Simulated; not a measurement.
## Rb2NaFeF6: paramagnetic NMR shifts

Wanted: contact shifts and dipolar anisotropies of 23Na, 19F and 87Rb in paramagnetic Rb2NaFeF6 at 330 K.

Calculated with an electronic-structure code; DFT, PBEsol+U, plane-wave PAW, default files (PAW set soft_2), collinear spin, scalar-relativistic.

### 1. The structure

It takes space group Fm-3m (No. 225, cubic). The conventional cell has a = 8.462 Å, b = 8.462 Å, c = 8.462 Å, α = 90.00°, β = 90.00°, γ = 90.00°. Nearest to Rb lie 12 F at 3.00 Å. Nearest to Fe lie 6 F at 1.95 Å. Nearest to Na lie 6 F at 2.28 Å. Nearest to F lie 1 Fe at 1.95 Å and 1 Na at 2.28 Å and 4 Rb at 3.00 Å. Farther neighbours and most contacts between anions are not listed.

The cell is an entry of the Crystallography Open Database; it need not be the form that is stable at ambient conditions. The run's cell holds 20 atoms, a multiple of the primitive cell, so that one ion can be reversed against another. The atoms were relaxed beforehand at this level of theory at fixed cell, with all moments parallel.

### 2. Saturated spin state

With all Fe moments parallel, the spin density at each nucleus is that of the fully magnetised paramagnet. A Hubbard U holds the open shell closer to the ion than the plain functional does, which changes how much spin reaches the ligands.

The input, input.yaml:

```yaml
crystal:
  lattice:
    - [0.0, 8.462, 8.462]
    - [4.231, 0.0, 4.231]
    - [4.231, 4.231, 0.0]
  atoms:
    - { symbol: Rb, position: [0.3750011463, 0.7499992358, 0.7499992358] }
    - { symbol: Rb, position: [0.8750011463, 0.7499992358, 0.7499992358] }
    - { symbol: Rb, position: [0.1249988537, 0.2500007642, 0.2500007642] }
    - { symbol: Rb, position: [0.6249988537, 0.2500007642, 0.2500007642] }
    - { symbol: Fe, position: [0.0, 0.0, 0.0], spin: 5.0 }
    - { symbol: Fe, position: [0.5, 0.0, 0.0], spin: 5.0 }
    - { symbol: Na, position: [0.25, 0.5, 0.5] }
    - { symbol: Na, position: [0.75, 0.5, 0.5] }
    - { symbol: F, position: [0.3847907881, 0.7695823423, 0.2304180407] }
    - { symbol: F, position: [0.8847907881, 0.7695823423, 0.2304180407] }
    - { symbol: F, position: [0.1152092119, 0.2304176577, 0.7695819593] }
    - { symbol: F, position: [0.6152092119, 0.2304176577, 0.7695819593] }
    - { symbol: F, position: [0.3847907881, 0.2304180407, 0.7695823423] }
    - { symbol: F, position: [0.8847907881, 0.2304180407, 0.7695823423] }
    - { symbol: F, position: [0.1152092119, 0.7695819593, 0.7695819593] }
    - { symbol: F, position: [0.6152092119, 0.7695819593, 0.7695819593] }
    - { symbol: F, position: [0.1152092119, 0.7695819593, 0.2304176577] }
    - { symbol: F, position: [0.6152092119, 0.7695819593, 0.2304176577] }
    - { symbol: F, position: [0.3847907881, 0.2304180407, 0.2304180407] }
    - { symbol: F, position: [0.8847907881, 0.2304180407, 0.2304180407] }
magnetization:
  spin_polarized: true
kpoints:
  mp_grid: { grid: [4, 4, 4] }
scf:
  lower_state_search: "off"
  occupations: { method: fermi_dirac, width: 0.02 }
hamiltonian:
  xc: pbesol
  hubbard: [{ species: Fe, l: d, u_eff: 4 }]
output:
  efg:
    contact_densities: true
    quadrupole_moments_barn: { Rb: 0.1335, Na: 0.104 }
  forces: false
  write_density: true
  write_potential: true
  elf: true
  volumetric_format: npy
```

Run with:

```sh
$ dft run input.yaml --threads 4 --pin off --max-ram 16384MiB --backend cpu --events-out ev --progress --plain --runs-dir out
```

Numbers of over 12 decimals in the logs are rounded to 6 here.

Log:

```text
[a pick of lines, long numbers rounded; other set-up, energy and force rows are left out]
Functional definition: PBEsol
Crystal: 20 atoms, lattice volume = 302.963 Å³
Basis set: ecut = 420 eV, 5829 PW (Γ)
Symmetry: 24 space group operations
Magnetic group: BNS 225.116 (UNI 1618), of the structure as read, at distance tolerance 6.7e-5 Å
k-points: 13 of 64
Functional: x = pbesol(κ = 0.804, μ = 0.123457), c = pbesol(β = 0.046)
SCF iter   1: F=—  HF=-34365.234822 eV  |F-HF|=—  |Δ(HF+E_count)|=         —  Δρ=2.68e-1 (↑1.05e-1 ↓2.68e-1)  dr2=3.23e2  dr2_m=3.50e1  M=3.381 μB ∫|m|=3.405 μB  β_m=0.30  ethr=3.10e-3  ⟨swp⟩=6.5  Hψ=11239  notcnv=0  defer=95
preconditioner: auto → Kerker (q_TF=auto, 2.478 Å⁻¹)  [metal: Δε(μ)=0.003 eV  Ē_g=13.737 eV  σ=0.020 eV  W_gap=0.04  n_scr=90 (ndim 8)  ℏωp=24.3 eV  f_vac=0.000  D(μ)=44.87/eV (n_scr^D=682)]
SCF iter   2: F=—  HF=-34345.661569 eV  |F-HF|=—  |Δ(HF+E_count)|=    1.96e1  Δρ=7.46e-2 (↑3.50e-2 ↓7.46e-2)  dr2=2.68e1  dr2_m=2.44e0  M=10.000 μB ∫|m|=10.002 μB  β_m=1.00  ethr=3.10e-3  ⟨swp⟩=4.6  Hψ=7190  notcnv=0  defer=435
preconditioner: auto → Resta (q_TF=auto, 2.478 Å⁻¹)  ε∞=3.6  [insulator: Δε(μ)=2.434 eV  Ē_g=15.177 eV  σ=0.020 eV  W_gap=1.00  n_scr=90 (ndim 8)  ℏωp=24.3 eV  f_vac=0.001  D(μ)=0.00/eV (n_scr^D=0)  ε∞_Penn≈3.6]
SCF iter   3: F=—  HF=-34340.289551 eV  |F-HF|=—  |Δ(HF+E_count)|=    5.37e0  Δρ=3.24e-2 (↑2.58e-2 ↓3.24e-2)  dr2=1.17e1  dr2_m=5.83e-2  M=10.000 μB ∫|m|=10.020 μB  β_m=1.00  ethr=3.10e-3  ⟨swp⟩=3.3  Hψ=5975  notcnv=0  defer=430
SCF iter   4: F=—  HF=-34338.922498 eV  |F-HF|=—  |Δ(HF+E_count)|=    1.37e0  Δρ=2.30e-2 (↑1.55e-2 ↓2.30e-2)  dr2=2.52e0  dr2_m=1.92e-1  M=10.000 μB ∫|m|=10.012 μB  β_m=0.30  ethr=3.10e-3  ⟨swp⟩=3.6  Hψ=6656  notcnv=0  defer=438
SCF iter   5: F=—  HF=-34338.518679 eV  |F-HF|=—  |Δ(HF+E_count)|=   4.04e-1  Δρ=6.97e-3 (↑6.97e-3 ↓5.16e-3)  dr2=4.58e-1  dr2_m=2.01e-2  M=10.000 μB ∫|m|=10.029 μB  β_m=0.36  ethr=1.48e-3  ⟨swp⟩=2.5  Hψ=5832  notcnv=0  defer=435
SCF iter   6: F=—  HF=-34338.704643 eV  |F-HF|=—  |Δ(HF+E_count)|=   1.86e-1  Δρ=4.47e-3 (↑4.47e-3 ↓3.97e-3)  dr2=2.55e-1  dr2_m=9.40e-3  M=10.000 μB ∫|m|=10.033 μB  β_m=0.68  ethr=2.69e-4  ⟨swp⟩=2.0  Hψ=3012  notcnv=0  defer=435
SCF iter   7: F=—  HF=-34338.843525 eV  |F-HF|=—  |Δ(HF+E_count)|=   1.39e-1  Δρ=1.76e-3 (↑1.76e-3 ↓1.32e-3)  dr2=1.57e-2  dr2_m=8.41e-4  M=10.000 μB ∫|m|=10.049 μB  β_m=0.68  ethr=1.50e-4  ⟨swp⟩=3.3  Hψ=4971  notcnv=0  defer=435
SCF iter   8: F=—  HF=-34338.844314 eV  |F-HF|=—  |Δ(HF+E_count)|=   7.89e-4  Δρ=9.53e-4 (↑4.10e-4 ↓9.53e-4)  dr2=4.22e-3  dr2_m=3.90e-4  M=10.000 μB ∫|m|=10.052 μB  β_m=0.84  ethr=9.25e-6  ⟨swp⟩=2.3  Hψ=4904  notcnv=0  defer=437
SCF iter   9: F=—  HF=-34338.845262 eV  |F-HF|=—  |Δ(HF+E_count)|=   9.48e-4  Δρ=1.77e-4 (↑9.09e-5 ↓1.77e-4)  dr2=1.40e-4  dr2_m=2.06e-5  M=10.000 μB ∫|m|=10.054 μB  β_m=0.81  ethr=2.48e-6  ⟨swp⟩=2.1  Hψ=3701  notcnv=0  defer=437
SCF iter  10: F=—  HF=-34338.845274 eV  |F-HF|=—  |Δ(HF+E_count)|=   1.29e-5  Δρ=3.93e-5 (↑3.93e-5 ↓3.35e-5)  dr2=5.83e-6  dr2_m=1.02e-6  M=10.000 μB ∫|m|=10.054 μB  β_m=0.90  ethr=8.23e-8  ⟨swp⟩=2.0  Hψ=4386  notcnv=0  defer=437
SCF iter  11: F=—  HF=-34338.845593 eV  |F-HF|=—  |Δ(HF+E_count)|=   3.19e-4  Δρ=1.80e-5 (↑1.15e-5 ↓1.80e-5)  dr2=1.55e-6  dr2_m=9.13e-8  M=10.000 μB ∫|m|=10.054 μB  β_m=0.88  ethr=3.43e-9  ⟨swp⟩=2.0  Hψ=4243  notcnv=0  defer=437
iter 12 met the thresholds in force, and the SCF goes on: an eigenvalue changes by 0.80 meV, over its tolerance of 0.50 meV (output.eigenvalues, Limitations)
SCF iter  12: F=-34338.845593 eV  HF=-34338.845593 eV  |F-HF|=1.80e-8  |Δ(HF+E_count)|=   7.20e-8  Δρ=4.60e-6 (↑2.12e-6 ↓4.60e-6)  dr2=9.83e-8  dr2_m=1.64e-8  M=10.000 μB ∫|m|=10.054 μB  β_m=0.94  ethr=5.88e-11  ⟨swp⟩=11.3  Hψ=14716  notcnv=0
iter 13 met the thresholds in force, and the SCF goes on: an eigenvalue changes by 0.09 meV, over its tolerance of 0.06 meV (output.eigenvalues, Limitations)
SCF iter  13: F=-34338.845593 eV  HF=-34338.845593 eV  |F-HF|=9.75e-10  |Δ(HF+E_count)|=   2.95e-8  Δρ=6.14e-7 (↑6.14e-7 ↓5.24e-7)  dr2=5.15e-9  dr2_m=5.25e-11  M=10.000 μB ∫|m|=10.054 μB  β_m=1.00  ethr=5.78e-11  ⟨swp⟩=1.0  Hψ=6921  notcnv=0
SCF iter  14: F=-34338.845593 eV  HF=-34338.845593 eV  |F-HF|=1.30e-8  |Δ(HF+E_count)|=   3.92e-9  Δρ=1.46e-6 (↑6.81e-7 ↓1.46e-6)  dr2=1.41e-8  dr2_m=5.26e-10  M=10.000 μB ∫|m|=10.054 μB  ethr=3.03e-12  ⟨swp⟩=1.0  Hψ=7570  notcnv=0
SCF 1 converged in 14 iterations: F = -34338.845593 eV  dr2 = 1.41e-8
SCF converged after 14 iterations
an eigenvalue changed by more than its tolerance at an iteration that met the thresholds in force, so the SCF went on 2 times, its first undamped step at iteration 13: the last check found none over its tolerance
Magnetization: 10.0000 μB (90.0000 up, 80.0000 down)
Absolute magnetization: 10.0543 μB (∫|ρ↑−ρ↓|, with the PAW one-centre terms)
Per-site moments (μB) at R_I (Å): [(0.00033354, 1.235993), (0.00033354, 1.235993), (0.00033354, 1.235993), (0.00033354, 1.235993), (4.009175, 0.804291), (4.009175, 0.804291), (0.00436095, 0.940996), (0.00436095, 0.940996), (0.093879, 0.804291), (0.093879, 0.804291), (0.093879, 0.804291), (0.093879, 0.804291), (0.093879, 0.804291), (0.093879, 0.804291), (0.093879, 0.804291), (0.093879, 0.804291), (0.093879, 0.804291), (0.093879, 0.804291), (0.093879, 0.804291), (0.093879, 0.804291)]
Free energy (F): -34338.845593 eV
Fermi energy:    4.795011 eV
--- PAW observables at the nuclei: V_zz in 10²¹ V/m², potentials from the cell's mean, atoms counted from 1 ---
  atom   1  Rb V_zz =    +0.000341   η = 0.0000   by run symmetry: allowed   C_q = +0.0011 MHz
            electrostatic potential = -5305.858659 V   contact ρ = 361340.976745 e/Å³   contact ρ_s (e/Å³): all electrons +0.007323, valence +0.007410
  atom   2  Rb V_zz =    +0.000341   η = 0.0000   by run symmetry: allowed   C_q = +0.0011 MHz
            electrostatic potential = -5305.858659 V   contact ρ = 361340.976745 e/Å³   contact ρ_s (e/Å³): all electrons +0.007323, valence +0.007410
  atom   3  Rb V_zz =    +0.000341   η = 0.0000   by run symmetry: allowed   C_q = +0.0011 MHz
            electrostatic potential = -5305.858659 V   contact ρ = 361340.976745 e/Å³   contact ρ_s (e/Å³): all electrons +0.007323, valence +0.007410
  atom   4  Rb V_zz =    +0.000341   η = 0.0000   by run symmetry: allowed   C_q = +0.0011 MHz
            electrostatic potential = -5305.858659 V   contact ρ = 361340.976745 e/Å³   contact ρ_s (e/Å³): all electrons +0.007323, valence +0.007410
  atom   5  Fe V_zz =    +0.000342   η = 0.0000   by run symmetry: allowed
            electrostatic potential = -3197.123200 V   contact ρ = 100342.761122 e/Å³   contact ρ_s (e/Å³): all electrons -4.799006, valence +6.217545
  atom   6  Fe V_zz =    +0.000342   η = 0.0000   by run symmetry: allowed
            electrostatic potential = -3197.123200 V   contact ρ = 100342.761122 e/Å³   contact ρ_s (e/Å³): all electrons -4.799006, valence +6.217545
  atom   7  Na V_zz =    +0.000054   η = 0.0000   by run symmetry: allowed   C_q = +0.0001 MHz
            electrostatic potential = -978.781963 V   contact ρ = 5875.789973 e/Å³   contact ρ_s (e/Å³): all electrons +0.131185, valence +0.130197
  atom   8  Na V_zz =    +0.000054   η = 0.0000   by run symmetry: allowed   C_q = +0.0001 MHz
            electrostatic potential = -978.781963 V   contact ρ = 5875.789973 e/Å³   contact ρ_s (e/Å³): all electrons +0.131185, valence +0.130197
  atom   9  F  V_zz =    +6.475552   η = 0.0001   by run symmetry: allowed
            electrostatic potential = -736.729884 V   contact ρ = 3109.350283 e/Å³   contact ρ_s (e/Å³): all electrons +0.452048, valence +0.661270
  atom  10  F  V_zz =    +6.475552   η = 0.0001   by run symmetry: allowed
            electrostatic potential = -736.729884 V   contact ρ = 3109.350283 e/Å³   contact ρ_s (e/Å³): all electrons +0.452048, valence +0.661270
  atom  11  F  V_zz =    +6.475552   η = 0.0001   by run symmetry: allowed
            electrostatic potential = -736.729884 V   contact ρ = 3109.350283 e/Å³   contact ρ_s (e/Å³): all electrons +0.452048, valence +0.661270
  atom  12  F  V_zz =    +6.475552   η = 0.0001   by run symmetry: allowed
            electrostatic potential = -736.729884 V   contact ρ = 3109.350283 e/Å³   contact ρ_s (e/Å³): all electrons +0.452048, valence +0.661270
  atom  13  F  V_zz =    +6.475552   η = 0.0001   by run symmetry: allowed
            electrostatic potential = -736.729884 V   contact ρ = 3109.350283 e/Å³   contact ρ_s (e/Å³): all electrons +0.452048, valence +0.661270
  atom  14  F  V_zz =    +6.475552   η = 0.0001   by run symmetry: allowed
            electrostatic potential = -736.729884 V   contact ρ = 3109.350283 e/Å³   contact ρ_s (e/Å³): all electrons +0.452048, valence +0.661270
  atom  15  F  V_zz =    +6.475552   η = 0.0001   by run symmetry: allowed
            electrostatic potential = -736.729884 V   contact ρ = 3109.350283 e/Å³   contact ρ_s (e/Å³): all electrons +0.452048, valence +0.661270
  atom  16  F  V_zz =    +6.475552   η = 0.0001   by run symmetry: allowed
            electrostatic potential = -736.729884 V   contact ρ = 3109.350283 e/Å³   contact ρ_s (e/Å³): all electrons +0.452048, valence +0.661270
  atom  17  F  V_zz =    +6.475552   η = 0.0001   by run symmetry: allowed
            electrostatic potential = -736.729884 V   contact ρ = 3109.350283 e/Å³   contact ρ_s (e/Å³): all electrons +0.452048, valence +0.661270
  atom  18  F  V_zz =    +6.475552   η = 0.0001   by run symmetry: allowed
            electrostatic potential = -736.729884 V   contact ρ = 3109.350283 e/Å³   contact ρ_s (e/Å³): all electrons +0.452048, valence +0.661270
  atom  19  F  V_zz =    +6.475552   η = 0.0001   by run symmetry: allowed
            electrostatic potential = -736.729884 V   contact ρ = 3109.350283 e/Å³   contact ρ_s (e/Å³): all electrons +0.452048, valence +0.661270
  atom  20  F  V_zz =    +6.475552   η = 0.0001   by run symmetry: allowed
            electrostatic potential = -736.729884 V   contact ρ = 3109.350283 e/Å³   contact ρ_s (e/Å³): all electrons +0.452048, valence +0.661270
--- Band table (eV; the first three rows and the last of 26) ---
  k-point 0 ↑: bands = ["-86.8881", "-86.8881", "-52.9667", "-52.9667", "-52.9667", "-52.9667", "-52.9667", "-52.9667", "-44.3159", "-44.3159", "-19.9779", "-19.9151", "-19.9119", "-19.8754", "-17.6346", "-17.5423", "-17.3159", "-17.3159", "-17.2911", "-17.2911", "-17.2911", "-17.2122", "-17.1591", "-17.1591", "-17.1338", "-17.1338", "-16.3243", "-16.2797", "-16.2797", "-16.2758", "-16.2758", "-16.2758", "-4.4643", " [...]
  k-point 1 ↑: bands = ["-86.8881", "-86.8881", "-52.9667", "-52.9667", "-52.9667", "-52.9667", "-52.9667", "-52.9667", "-44.3160", "-44.3159", "-19.9562", "-19.9226", "-19.8995", "-19.8841", "-17.6024", "-17.5927", "-17.3088", "-17.3045", "-17.3045", "-17.3030", "-17.2478", "-17.2410", "-17.1867", "-17.1455", "-17.1455", "-17.1435", "-16.2996", "-16.2984", "-16.2777", "-16.2777", "-16.2777", "-16.2769", "-4.3788", " [...]
  k-point 2 ↑: bands = ["-86.8881", "-86.8881", "-52.9667", "-52.9667", "-52.9667", "-52.9667", "-52.9667", "-52.9667", "-44.3160", "-44.3159", "-19.9244", "-19.9151", "-19.9119", "-19.8929", "-17.6346", "-17.5578", "-17.3159", "-17.3159", "-17.3006", "-17.3006", "-17.2740", "-17.2350", "-17.2122", "-17.1542", "-17.1338", "-17.1338", "-16.3243", "-16.2797", "-16.2797", "-16.2756", "-16.2756", "-16.2732", "-4.2488", " [...]
  k-point 12 ↓: bands = ["-81.7519", "-81.7519", "-47.9483", "-47.9483", "-47.9483", "-47.9483", "-47.9482", "-47.9482", "-44.3115", "-44.3115", "-19.9207", "-19.9207", "-19.8977", "-19.8977", "-17.4214", "-17.4214", "-17.1165", "-17.1165", "-17.1089", "-17.1089", "-17.0481", "-17.0481", "-16.9690", "-16.9690", "-16.9007", "-16.9007", "-16.2691", "-16.2691", "-16.2318", "-16.2318", "-16.2308", "-16.2308", "-4.2134",  [...]
Occupation matrices written to <dir>
```

Run time: 17 s. Hardware: 4 threads of Intel Xeon 6975P-C (Granite Rapids), shared host; peak memory 1.6 GiB.

The cell holds 10.00 μB on 2 Fe, so S = 2.50. The contact field is B = (2μ₀/3) μB ρ_s, 7.769 T for 1 e/Å³, and A_iso = γB/(2πS) sums over all ions. The valence part leaves out the polarisation of the shells that the files keep in the core (H has none; for Li and Na most or all inner electrons count as valence):

| site | atom | atoms in cell | links to Fe | field (T) | valence part (T) | A_iso (MHz) |
| --- | --- | --- | --- | --- | --- | --- |
| Na | 7 | 2 | 6 Fe through links of 180° (6) | 1.02 | 1.01 | 4.59 |
| F | 9 | 12 | bonded to 1 Fe at 1.95 Å | 3.51 | 5.14 | 56.3 |
| Rb | 1 | 4 | 4 Fe through links of 93° (12) | 0.0569 | 0.0576 | 0.318 |

Spin density in the ac plane at fractional y = 0.230, with atoms of Rb and F within 0.2 Å of it.

Ten even steps from '0' (0.00 e/Å³) to '9' (0.25 e/Å³), each cell a mean:
```
0000000000000011100000000000000111
0000000000000001100000000000000011
0025200000003510100252000000035101
0029620000014950000296200000149500
0002430000002430000024300000024300
0000010000000100000000100000001000
0000000000000000000000000000000000
0000000000000000000000000000000000
0000000000000000000000000000000000
0000000000000000000000000000000000
0000000000000000000000000000000000
0000000000013200000000000000132000
0000000000004620000000000000046200
0000000000002950000000000000029500
0000000000000220000000000000002200
0000000000000000000000000000000000
0000000000000000000000000000000000
```
Columns run along a (12.0 Å), rows up along c (6.0 Å). Atoms in or near the plane, at fractional coordinates: Rb at (0.12, 0.25), Rb at (0.62, 0.25), F at (0.12, 0.77), F at (0.62, 0.77), F at (0.38, 0.77), F at (0.88, 0.77), F at (0.38, 0.23), F at (0.88, 0.23).

(Part 1 of 2 ends here.)

[Logs are printed without paths, hosts, clocks, repeated set-up lines and the standing remarks that a program may print on its own settings, such as how far it seeks lower states.]

[Hosts, paths, dates, database ids (printed as entryN), source tags and the programs' standing remarks are cut or masked in the printed files.]
